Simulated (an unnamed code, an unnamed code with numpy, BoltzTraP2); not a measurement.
# Band extrema and thermoelectric coefficients of ZnCdS2, part 3 of 3

Aim: where do the bands of ZnCdS2 have their extrema, how heavy are electrons and holes, and what Seebeck coefficient follows?

unnamed code; DFT LDA, scalar-relativistic, plane waves, PAW.

So far, gap on the ground-state mesh (eV): step 2 (a first look on a coarse mesh) 1.05; step 3 (relaxation) 1.30; step 5 (tighter thresholds) 1.30; step 7 (effective masses) 1.30.

## Step 9: The same bands in BoltzTraP2

A public code on the same bands checks the own sums.

This step: DFT LDA, scalar-relativistic, plane waves, PAW; rigid bands, constant relaxation time (BoltzTraP2 26.3.1).

The run is started by

```console
> btp2 -vv -n 2 interpolate -m 10 -e -0.1 -E 0.1 boltztrap.boltztrap
> btp2 -vv -n 2 integrate interpolation.bt2 300:801:250
```

Wall time 6.3 s (2 threads of Intel Xeon 6975P-C (Granite Rapids), shared host); peak memory 0.65 GiB.

Resolved: 1.6 or more steps of the interpolation mesh to the thermal or Fermi wavevector, and some 400 points in the thermal shell; interpolated between the rows of .condtens and .halltens to the stated doping; y agrees with x. Transport, by row:

```
T (K)  doping (cm^-3, + holes)  mu - E_VBM (eV)  S x (uV/K)  S z (uV/K)  sigma/tau x (1/(Ω m s))  sigma/tau z (1/(Ω m s))  kappa_e/tau x (W/(m K s))  kappa_e/tau z (W/(m K s))  R_H xyz, B along z (cm³/C)  resolved by the mesh
  300                 -1.00e21            2.527        -8.3        -3.4                  5.39e19                  5.96e19                    4.25e14                    4.33e14                    -0.00644                   yes
  300                 -3.00e20             2.03       -16.4       -20.8                  2.71e19                  3.04e19                    1.74e14                    2.01e14                     -0.0197                    no
  300                 -1.00e20            1.719       -30.2       -19.6                  1.17e19                  1.35e19                    8.22e13                    9.26e13                     -0.0616                    no
  300                 -3.00e19             1.51         -39         -50                  4.47e18                  4.71e18                    2.71e13                    3.32e13                      -0.201                    no
  300                 -1.00e19            1.402       -78.6      -103.7                  1.63e18                  1.68e18                    1.05e13                    1.06e13                      -0.624                    no
  300                 -1.00e18            1.295      -248.4      -241.6                  1.86e17                  2.02e17                    9.55e11                    1.00e12                       -6.04                    no
  300                  1.00e18           0.1053       564.7       562.1                  3.02e16                  1.63e16                    1.60e11                    9.14e10                        16.8                   yes
  300                  1.00e19           0.0443       366.4       365.3                  3.04e17                  1.62e17                    1.63e12                    9.18e11                        1.67                   yes
  300                  3.00e19           0.0127       272.4       273.9                  9.15e17                  4.86e17                    5.10e12                    2.77e12                       0.546                   yes
  300                  1.00e20          -0.0293         177       180.1                  3.00e18                  1.61e18                    1.84e13                    9.44e12                       0.152                   yes
  300                  3.00e20           -0.086       108.2       105.7                  8.85e18                  4.78e18                    5.55e13                    2.96e13                      0.0419                   yes
  300                  1.00e21          -0.1964        55.2        49.3                  2.73e19                  1.42e19                    1.96e14                    9.94e13                     0.00894                   yes
  550                 -1.00e21            2.521       -18.3       -12.5                  5.53e19                  5.90e19                    7.65e14                    7.86e14                    -0.00623                   yes
  550                 -3.00e20            2.025       -26.9       -28.5                  2.56e19                  2.91e19                    3.35e14                    3.80e14                     -0.0208                   yes
  550                 -1.00e20            1.712         -47       -46.8                  1.14e19                  1.30e19                    1.46e14                    1.64e14                     -0.0627                    no
  550                 -3.00e19              1.5       -87.7       -90.2                  4.13e18                  4.62e18                    5.01e13                    5.59e13                      -0.212                    no
  550                 -1.00e19            1.384        -146      -152.8                  1.53e18                  1.66e18                    1.74e13                    1.86e13                      -0.638                    no
  550                 -1.00e18             1.24        -324      -326.3                  1.67e17                  1.78e17                    1.65e12                    1.87e12                       -6.26                    no
  550                  1.00e18           0.2368       644.2       641.8                  2.93e16                  1.56e16                    3.04e11                    1.55e11                        13.7                   yes
  550                  1.00e19           0.1266       446.3         444                  2.93e17                  1.56e17                    3.05e12                    1.56e12                        1.36                   yes
  550                  3.00e19           0.0723       352.8       350.4                  8.78e17                  4.68e17                    9.22e12                    4.71e12                       0.446                   yes
  550                  1.00e20           0.0075       253.3       250.5                  2.91e18                  1.55e18                    3.12e13                    1.59e13                       0.128                   yes
  550                  3.00e20          -0.0653         170       165.7                  8.57e18                  4.54e18                    9.64e13                    4.92e13                      0.0381                   yes
  550                  1.00e21          -0.1847        98.9        93.4                  2.70e19                  1.38e19                    3.34e14                    1.73e14                     0.00895                   yes
  800                 -1.00e21             2.51         -30       -21.7                  5.53e19                  5.84e19                    1.16e15                    1.18e15                    -0.00624                   yes
  800                 -3.00e20            2.017       -38.6       -39.4                  2.53e19                  2.87e19                    4.80e14                    5.40e14                      -0.021                   yes
  800                 -1.00e20            1.702       -67.4       -67.5                  1.12e19                  1.27e19                    2.01e14                    2.27e14                     -0.0632                   yes
  800                 -3.00e19            1.483      -122.4      -124.2                  3.99e18                  4.48e18                    6.71e13                    7.45e13                      -0.214                    no
  800                 -1.00e19            1.354      -192.4      -196.8                  1.45e18                  1.59e18                    2.30e13                    2.51e13                      -0.642                   yes
  800                 -1.00e18            1.168      -377.1      -381.2                  1.53e17                  1.66e17                    2.28e12                    2.52e12                       -6.37                   yes
  800                  1.00e18           0.3855       697.9       694.2                  2.83e16                  1.49e16                    4.39e11                    2.33e11                        11.8                   yes
  800                  1.00e19            0.226         500       496.5                  2.83e17                  1.48e17                    4.35e12                    2.28e12                        1.17                   yes
  800                  3.00e19           0.1485       406.1       402.6                  8.47e17                  4.45e17                    1.31e13                    6.86e12                       0.387                   yes
  800                  1.00e20           0.0595         305       301.4                  2.81e18                  1.47e18                    4.39e13                    2.31e13                       0.113                   yes
  800                  3.00e20          -0.0326       217.6       213.8                  8.30e18                  4.32e18                    1.33e14                    7.06e13                      0.0349                   yes
  800                  1.00e21          -0.1666       135.6       133.8                  2.65e19                  1.35e19                    4.49e14                    2.44e14                     0.00883                   yes
```

Where its mesh resolves the carriers it lies within 3 µV/K of the own sums, in the mean over directions.

## Step 10: Outcome

| Property | Result |
| --- | --- |
| gap | 1.298 eV, direct |
| valence-band maximum | Γ |
| conduction-band minimum | Γ |
| electron masses (mₑ) | 0.133, 0.143, 0.143 |
| hole masses along [100], from the top branch down (mₑ) | 1.63, 0.145 |
| hole masses along [001], from the top branch down (mₑ) | 1.66, 1.66 |
| Seebeck coefficient at 300 K, p-type 1e19 cm⁻³ (x, y, z) | 369, 369, 367 µV/K |

**Reading.** ZnCdS2 has a direct gap of 1.30 eV at this level, from Γ to Γ, with conductivity masses of 0.14 mₑ (from the curvature) for electrons and 1.1 mₑ (thermal average) for holes. The conduction valley is nearly isotropic. The valence top is 2-fold degenerate, so holes have several branches whose masses depend on direction. At 1e20 cm⁻³ and 300 K the power factor over τ is larger for holes, by a factor of 11; equal relaxation times are assumed, which favours heavy bands. BoltzTraP2 and the finer own interpolation differ by 2 µV/K in the median over 7 shared points, 3 at most. In a two-band k·p picture mₑ/m* = 1 + E_P/E_g, which gives a Kane energy of 8 eV: the mass scales with the gap, so a level that opens the gap makes the electrons heavier. Between 1e17 and 1e18 cm⁻³ the Seebeck coefficient of holes falls by 198 µV/K, the (k/e) ln 10 = 198 µV/K a decade of a non-degenerate gas. The Lorenz number goes from 1.82 there (1.86 for one parabolic band at constant τ) to 2.36 at 1e21 cm⁻³, near the degenerate limit of 2.44, in 1e-8 V²/K². Semilocal functionals usually give gaps that are too small, and light masses that are too light along with them. Spin–orbit coupling is left out, which can shift and split bands of the heavier elements.

[Launcher and loader lines and one remark on files are left out of these logs.]

[Logs are printed without paths, hosts, clocks, repeated set-up lines and the standing remarks that a program may print on its own settings, such as how far it seeks lower states.]

[Hosts, paths, dates, database ids (printed as entryN), source tags and the programs' standing remarks are cut or masked in the printed files.]
